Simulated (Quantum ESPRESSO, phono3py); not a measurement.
# SrCl2 (Fm-3m): thermal conductivity from displaced supercells, part 3 of 11

How well does the lattice of SrCl2 conduct heat, and how do the transport settings change the answer?

What experiment has found for this phase:
- thermal conductivity 2.3 W/m/K near room temperature (given in “Predicting the lattice thermal conductivity of solids by solving the Boltzmann transport equation: AFLOW - AAPL an automated, accurate and efficient framework”, 2017, arXiv:1611.05481)

Quantum ESPRESSO 7.5 and phono3py 4.10.0; DFT PBE, scalar-relativistic, plane waves, GBRV ultrasoft pseudopotentials (the session's first sound run).

So far. Step 2 (Probe on a coarse mesh): The start is under 0.96 GPa at this level and looks like an insulator or semiconductor on this mesh. Step 3 (Finding the static equilibrium): After the last step pw.x solved the final cell once more on a basis chosen for it, which moves the energy without moving the atoms. The relaxed cell has a = 7.039 Å (conventional setting).

## (4) Self-consistent run

A tight ground state at this cell gives the energy of this member; its pressure is the stress at this cutoff, which can carry an offset from the finite basis.

File scf.in:

```
&CONTROL
  calculation = 'scf'
  prefix      = 'x'
  outdir      = './tmp'
  pseudo_dir  = './pseudo'
  tprnfor     = .true.
  tstress     = .true.
/
&SYSTEM
  ibrav       = 0
  nat         = 3
  ntyp        = 2
  ecutwfc     = 40.0
  ecutrho     = 240.0
  occupations = 'fixed'
  nbnd        = 14
/
&ELECTRONS
  conv_thr         = 1.0d-12
  mixing_beta      = 0.7
  electron_maxstep = 100
/
ATOMIC_SPECIES
 Sr     87.6200  Sr.upf
 Cl     35.4500  Cl.upf
CELL_PARAMETERS angstrom
     0.000000000    3.519622875    3.519622875
     3.519622875    0.000000000    3.519622875
     3.519622875    3.519622875    0.000000000
ATOMIC_POSITIONS crystal
 Sr     0.000000000   0.000000000   0.000000000
 Cl     0.250000000   0.250000000   0.250000000
 Cl     0.750000000   0.750000000   0.750000000
K_POINTS automatic
 8 8 8 0 0 0
```

Started as:

```
$ OMP_NUM_THREADS=1 mpirun -n 8 pw.x -nk 8 -in scf.in > scf.out
```

What it wrote:

```text
[banner, memory and clock lines left out]
Program PWSCF v.7.5

     Message from routine setup:
     using ibrav=0 with symmetry is DISCOURAGED, use correct ibrav instead

     G-vector sticks info

     bravais-lattice index     =            0
     lattice parameter (alat)  =       9.4061  a.u.
     unit-cell volume          =     588.4574 (a.u.)^3
     number of atoms/cell      =            3
     number of atomic types    =            2
     number of electrons       =        24.00
     number of Kohn-Sham states=           14
     kinetic-energy cutoff     =      40.0000  Ry
     charge density cutoff     =     240.0000  Ry
     scf convergence threshold =      1.0E-12
     mixing beta               =       0.7000
     number of iterations used =            8  plain     mixing
     Exchange-correlation=  SLA  PW   PBX  PBC
                           (   1   4   3   4   0   0   0)

     celldm(1)=   9.406109  celldm(2)=   0.000000  celldm(3)=   0.000000
     celldm(4)=   0.000000  celldm(5)=   0.000000  celldm(6)=   0.000000

     crystal axes: (cart. coord. in units of alat)
               a(1) = (   0.000000   0.707107   0.707107 )
               a(2) = (   0.707107   0.000000   0.707107 )
               a(3) = (   0.707107   0.707107   0.000000 )

     reciprocal axes: (cart. coord. in units 2 pi/alat)
               b(1) = ( -0.707107  0.707107  0.707107 )
               b(2) = (  0.707107 -0.707107  0.707107 )
               b(3) = (  0.707107  0.707107 -0.707107 )

     PseudoPot. # 1 for Sr read from file:
     ./pseudo/Sr.upf
     Pseudo is Ultrasoft + core correction, Zval = 10.0
     Using radial grid of  883 points,  6 beta functions with:
                l(1) =   0
                l(2) =   0
                l(3) =   1
                l(4) =   1
                l(5) =   2
                l(6) =   2
     Q(r) pseudized with  6 coefficients,  rinner =    1.400   1.400   1.400
                                                       1.400   1.400

     PseudoPot. # 2 for Cl read from file:
     ./pseudo/Cl.upf
     Pseudo is Ultrasoft + core correction, Zval =  7.0
     Using radial grid of  909 points,  6 beta functions with:
                l(1) =   0
                l(2) =   0
                l(3) =   1
                l(4) =   1
                l(5) =   2
                l(6) =   2
     Q(r) pseudized with  8 coefficients,  rinner =    1.300   1.300   1.300
                                                       1.300   1.300

     atomic species   valence    mass     pseudopotential
     Sr               10.00    87.62000     Sr( 1.00)
     Cl                7.00    35.45000     Cl( 1.00)

     48 Sym. Ops., with inversion, found

   Cartesian axes

     site n.     atom                  positions (alat units)
         1        Sr     tau(   1) = (   0.0000000   0.0000000   0.0000000  )
         2        Cl     tau(   2) = (   0.3535534   0.3535534   0.3535534  )
         3        Cl     tau(   3) = (   1.0606602   1.0606602   1.0606602  )

     number of k points=    29
                       cart. coord. in units 2pi/alat
        k(    1) = (   0.0000000   0.0000000   0.0000000), wk =   0.0039062
        k(    2) = (   0.0883883   0.0883883  -0.0883883), wk =   0.0312500
        k(    3) = (   0.1767767   0.1767767  -0.1767767), wk =   0.0312500
        k(    4) = (   0.2651650   0.2651650  -0.2651650), wk =   0.0312500
        k(    5) = (  -0.3535534  -0.3535534   0.3535534), wk =   0.0156250
        k(    6) = (   0.1767767   0.0000000   0.0000000), wk =   0.0234375
        k(    7) = (   0.2651650   0.0883883  -0.0883883), wk =   0.0937500
        k(    8) = (   0.3535534   0.1767767  -0.1767767), wk =   0.0937500
        k(    9) = (  -0.2651650  -0.4419417   0.4419417), wk =   0.0937500
        k(   10) = (  -0.1767767  -0.3535534   0.3535534), wk =   0.0937500
        k(   11) = (  -0.0883883  -0.2651650   0.2651650), wk =   0.0937500
        k(   12) = (   0.0000000  -0.1767767   0.1767767), wk =   0.0468750
        k(   13) = (   0.3535534   0.0000000   0.0000000), wk =   0.0234375
        k(   14) = (   0.4419417   0.0883883  -0.0883883), wk =   0.0937500
        k(   15) = (  -0.1767767  -0.5303301   0.5303301), wk =   0.0937500
        k(   16) = (  -0.0883883  -0.4419417   0.4419417), wk =   0.0937500
[...]
k(   22) = (   0.3535534   0.1767767   0.0000000), wk =   0.0937500
        k(   23) = (  -0.2651650  -0.4419417   0.6187184), wk =   0.1875000
        k(   24) = (  -0.1767767  -0.3535534   0.5303301), wk =   0.0937500
        k(   25) = (  -0.1767767  -0.5303301   0.7071068), wk =   0.0937500
        k(   26) = (  -0.0883883  -0.4419417   0.6187184), wk =   0.1875000
        k(   27) = (   0.0000000  -0.3535534   0.5303301), wk =   0.0937500
        k(   28) = (  -0.7071068   0.1767767  -0.0000000), wk =   0.0468750
        k(   29) = (  -0.7071068   0.3535534   0.0000000), wk =   0.0234375

     Dense  grid:    36853 G-vectors     FFT dimensions: (  48,  48,  48)

     Smooth grid:    20107 G-vectors     FFT dimensions: (  40,  40,  40)

     Check: negative core charge=   -0.000003

     Initial potential from superposition of free atoms

     starting charge      23.9663, renormalised to      24.0000

     negative rho (up, down):  9.482E-02 0.000E+00
     Starting wfcs are   21 randomized atomic wfcs

     per-process dynamical memory:    40.2 Mb

     Self-consistent Calculation

     iteration #  1     ecut=    40.00 Ry     beta= 0.70
     Davidson diagonalization with overlap
     ethr =  1.00E-02,  avg # of iterations =  3.2

     Threshold (ethr) on eigenvalues was too large:
     Diagonalizing with lowered threshold

     Davidson diagonalization with overlap
     ethr =  6.40E-04,  avg # of iterations =  1.1

     negative rho (up, down):  9.668E-02 0.000E+00

     total energy              =    -137.22945637 Ry
     estimated scf accuracy    <       0.14578016 Ry

     iteration #  2     ecut=    40.00 Ry     beta= 0.70
     Davidson diagonalization with overlap
     ethr =  6.07E-04,  avg # of iterations =  3.1

     negative rho (up, down):  9.631E-02 0.000E+00

     total energy              =    -137.27457791 Ry
     estimated scf accuracy    <       0.03231754 Ry

     iteration #  3     ecut=    40.00 Ry     beta= 0.70
     Davidson diagonalization with overlap
     ethr =  1.35E-04,  avg # of iterations =  2.3

     negative rho (up, down):  9.651E-02 0.000E+00

     total energy              =    -137.27979582 Ry
     estimated scf accuracy    <       0.00086194 Ry

     iteration #  4     ecut=    40.00 Ry     beta= 0.70
[...]
negative rho (up, down):  9.641E-02 0.000E+00

     total energy              =    -137.28007284 Ry
     estimated scf accuracy    <       0.00000007 Ry

     iteration #  8     ecut=    40.00 Ry     beta= 0.70
     Davidson diagonalization with overlap
     ethr =  3.07E-10,  avg # of iterations =  4.6

     negative rho (up, down):  9.641E-02 0.000E+00

     total energy              =    -137.28007289 Ry
     estimated scf accuracy    <          1.1E-10 Ry

     iteration #  9     ecut=    40.00 Ry     beta= 0.70
     Davidson diagonalization with overlap
     ethr =  4.39E-13,  avg # of iterations =  8.2

     negative rho (up, down):  9.641E-02 0.000E+00

     total energy              =    -137.28007289 Ry
     estimated scf accuracy    <          1.2E-09 Ry

     iteration # 10     ecut=    40.00 Ry     beta= 0.70
     Davidson diagonalization with overlap
     ethr =  4.39E-13,  avg # of iterations =  3.4

     negative rho (up, down):  9.641E-02 0.000E+00

     total energy              =    -137.28007289 Ry
     estimated scf accuracy    <          1.1E-10 Ry

     iteration # 11     ecut=    40.00 Ry     beta= 0.70
     Davidson diagonalization with overlap
     ethr =  4.39E-13,  avg # of iterations =  2.3

     negative rho (up, down):  9.641E-02 0.000E+00

     total energy              =    -137.28007289 Ry
     estimated scf accuracy    <          1.3E-12 Ry

     iteration # 12     ecut=    40.00 Ry     beta= 0.70
     Davidson diagonalization with overlap
     ethr =  1.00E-13,  avg # of iterations =  1.0

     negative rho (up, down):  9.641E-02 0.000E+00

     End of self-consistent calculation

          k = 0.0000 0.0000 0.0000 (  2565 PWs)   bands (ev):

   -30.0115 -11.9951 -11.9951 -11.9951 -10.3096  -9.5153   0.8829   0.8829
     0.8829   2.5847   2.5847   2.5847   8.1482   9.0231

          k = 0.0884 0.0884-0.0884 (  2538 PWs)   bands (ev):

   -30.0111 -12.0395 -11.9969 -11.9969 -10.2300  -9.5472   0.9382   0.9382
     0.9842   2.4050   2.5026   2.5026   8.4931   9.1394

          k = 0.1768 0.1768-0.1768 (  2529 PWs)   bands (ev):

   -30.0101 -12.1324 -12.0012 -12.0012 -10.0622  -9.6104   1.0901   1.0901
     1.2238   2.0227   2.2950   2.2950   9.2553   9.3869

          k = 0.2652 0.2652-0.2652 (  2506 PWs)   bands (ev):

   -30.0092 -12.2106 -12.0054 -12.0054  -9.9515  -9.6257   1.2945   1.2945
     1.4385   1.7058   2.0462   2.0462   9.5658   9.8409

          k =-0.3536-0.3536 0.3536 (  2512 PWs)   bands (ev):

   -30.0088 -12.2398 -12.0072 -12.0072  -9.9345  -9.6050   1.4248   1.4248
     1.4662   1.6426   1.9005   1.9005   9.6126   9.6126

          k = 0.1768 0.0000 0.0000 (  2541 PWs)   bands (ev):

   -30.0110 -12.0503 -11.9993 -11.9993 -10.2024  -9.5587   0.9048   0.9048
     1.1259   2.1345   2.5932   2.5932   8.5616   9.1763

          k = 0.2652 0.0884-0.0884 (  2532 PWs)   bands (ev):

   -30.0102 -12.1201 -12.0075 -12.0041 -10.0594  -9.6155   0.9770   0.9849
     1.4175   1.7198   2.4865   2.5165   9.0826   9.3191

          k = 0.3536 0.1768-0.1768 (  2502 PWs)   bands (ev):

   -30.0092 -12.1905 -12.0233 -12.0084  -9.9231  -9.6523   1.1188   1.1316
     1.3525   1.7635   2.2663   2.3084   9.3075   9.7841

          k =-0.2652-0.4419 0.4419 (  2507 PWs)   bands (ev):

   -30.0086 -12.2254 -12.0375 -12.0097  -9.8891  -9.6277   1.1263   1.2344
     1.3361   1.9863   2.0339   2.1373   9.3860   9.7077

          k =-0.1768-0.3536 0.3536 (  2507 PWs)   bands (ev):

   -30.0088 -12.2145 -12.0399 -12.0072  -9.8931  -9.6367   1.0242   1.3634
     1.4872   1.8126   1.8281   2.3451   9.3741   9.6798

          k =-0.0884-0.2652 0.2652 (  2516 PWs)   bands (ev):

   -30.0095 -12.1628 -12.0281 -12.0025  -9.9631  -9.6450   0.9487   1.3098
     1.5117   1.6617   1.9969   2.5322   9.3265   9.5353

          k = 0.0000-0.1768 0.1768 (  2541 PWs)   bands (ev):

   -30.0105 -12.0909 -12.0091 -11.9982 -10.1192  -9.5913   0.9077   1.0819
     1.1981   2.0630   2.2757   2.6039   8.9373   9.2568

          k = 0.3536 0.0000 0.0000 (  2525 PWs)   bands (ev):

   -30.0097 -12.1637 -12.0095 -12.0095  -9.9581  -9.6600   0.9701   0.9701
     1.2558   1.7693   2.5928   2.5928   8.9502   9.5979

          k = 0.4419 0.0884-0.0884 (  2511 PWs)   bands (ev):

   -30.0089 -12.2117 -12.0288 -12.0143  -9.8289  -9.7062   0.8899   1.0348
     1.0536   2.1552   2.5007   2.5046   8.9041   9.9969

          k =-0.1768-0.5303 0.5303 (  2514 PWs)   bands (ev):

   -30.0083 -12.2203 -12.0725 -12.0156  -9.7927  -9.6781   0.7051   1.0867
     1.2086   2.2697   2.3556   2.4648   9.0043   9.9690

          k =-0.0884-0.4419 0.4419 (  2517 PWs)   bands (ev):

   -30.0083 -12.1888 -12.1138 -12.0127  -9.7946  -9.6688   0.7103   1.1313
     1.4236   1.9535   2.1800   2.6255   9.1234   9.9270

          k = 0.0000-0.3536 0.3536 (  2517 PWs)   bands (ev):

[...]
k = 0.5303-0.0000 0.0000 (  2506 PWs)   bands (ev):

[...]
k =-0.0884-0.6187 0.6187 (  2502 PWs)   bands (ev):

[...]
k = 0.0000-0.5303 0.5303 (  2522 PWs)   bands (ev):

[...]
k =-0.7071 0.0000 0.0000 (  2498 PWs)   bands (ev):

[...]
k = 0.3536 0.1768 0.0000 (  2518 PWs)   bands (ev):

   -30.0094 -12.1686 -12.0328 -12.0068  -9.9233  -9.6671   0.9249   1.1712
[...]
k =-0.2652-0.4419 0.6187 (  2504 PWs)   bands (ev):

   -30.0086 -12.1981 -12.0703 -12.0115  -9.8255  -9.6813   0.9048   1.0223
[...]
k =-0.1768-0.3536 0.5303 (  2518 PWs)   bands (ev):

   -30.0083 -12.2049 -12.0898 -12.0137  -9.8170  -9.6552   0.8691   0.9544
[...]
k =-0.1768-0.5303 0.7071 (  2502 PWs)   bands (ev):

   -30.0083 -12.2329 -12.0568 -12.0188  -9.7391  -9.7304   0.6220   0.9565
     1.2430   2.2794   2.4954   2.6009   8.8427   9.9682

          k =-0.0884-0.4419 0.6187 (  2508 PWs)   bands (ev):

   -30.0080 -12.2082 -12.1115 -12.0205  -9.7467  -9.6836   0.5542   0.8938
     1.4596   2.0211   2.5450   2.7147   9.0064   9.9802

          k = 0.0000-0.3536 0.5303 (  2507 PWs)   bands (ev):

   -30.0081 -12.1696 -12.1428 -12.0171  -9.7453  -9.6997   0.6741   0.8912
     1.6958   1.7294   2.4198   2.6971   9.1237   9.8571

          k =-0.7071 0.1768-0.0000 (  2504 PWs)   bands (ev):

   -30.0079 -12.2569 -12.0668 -12.0241  -9.7678  -9.6505   0.3643   0.9734
     1.2789   2.2831   2.5674   2.8669   8.6991   9.9235

          k =-0.7071 0.3536 0.0000 (  2520 PWs)   bands (ev):

   -30.0079 -12.1650 -12.1650 -12.0243  -9.7061  -9.7061   0.5389   0.7706
     1.7471   1.7471   2.6163   2.8117   9.1316  10.0658

     highest occupied, lowest unoccupied level (ev):     2.9084    8.1482

!    total energy              =    -137.28007289 Ry
     estimated scf accuracy    <          5.1E-13 Ry

     The total energy is the sum of the following terms:
     one-electron contribution =     -30.55671020 Ry
     hartree contribution      =      23.70373031 Ry
     xc contribution           =     -37.27451333 Ry
     ewald contribution        =     -93.15257966 Ry

     convergence has been achieved in  12 iterations

     negative rho (up, down):  9.641E-02 0.000E+00

     Forces acting on atoms (cartesian axes, Ry/au):

     atom    1 type  1   force =    -0.00000000   -0.00000000    0.00000000
     atom    2 type  2   force =     0.00000000   -0.00000000   -0.00000000
     atom    3 type  2   force =    -0.00000000    0.00000000    0.00000000

     Total force =     0.000000     Total SCF correction =     0.000000

     Computing stress (Cartesian axis) and pressure

     negative rho (up, down):  9.641E-02 0.000E+00
          total   stress  (Ry/bohr**3)                   (kbar)     P=        0.04
   0.00000030   0.00000000   0.00000000            0.04        0.00        0.00
   0.00000000   0.00000030   0.00000000            0.00        0.04        0.00
   0.00000000   0.00000000   0.00000030            0.00        0.00        0.04

     XML data file, charge density, pseudopotentials, collected wavefunctions
```

Wall time 7 s (8 MPI ranks of Arm Neoverse V2, shared host); 53 s of CPU time.

This step gave:

- pressure: 0.004 GPa

On a basis chosen for the relaxed cell the pressure is 0.004 GPa, small enough for phonons.

(Part 3 of 11 ends here.)

[Logs are printed without paths, hosts, clocks, repeated set-up lines and the standing remarks that a program may print on its own settings, such as how far it seeks lower states.]

[Hosts, paths, dates, database ids (printed as entryN), source tags and the programs' standing remarks are cut or masked in the printed files.]

[A step with changed settings may run another functional than the one named; its input shows which.]

[Of the runs on displaced cells, only some may be shown.]
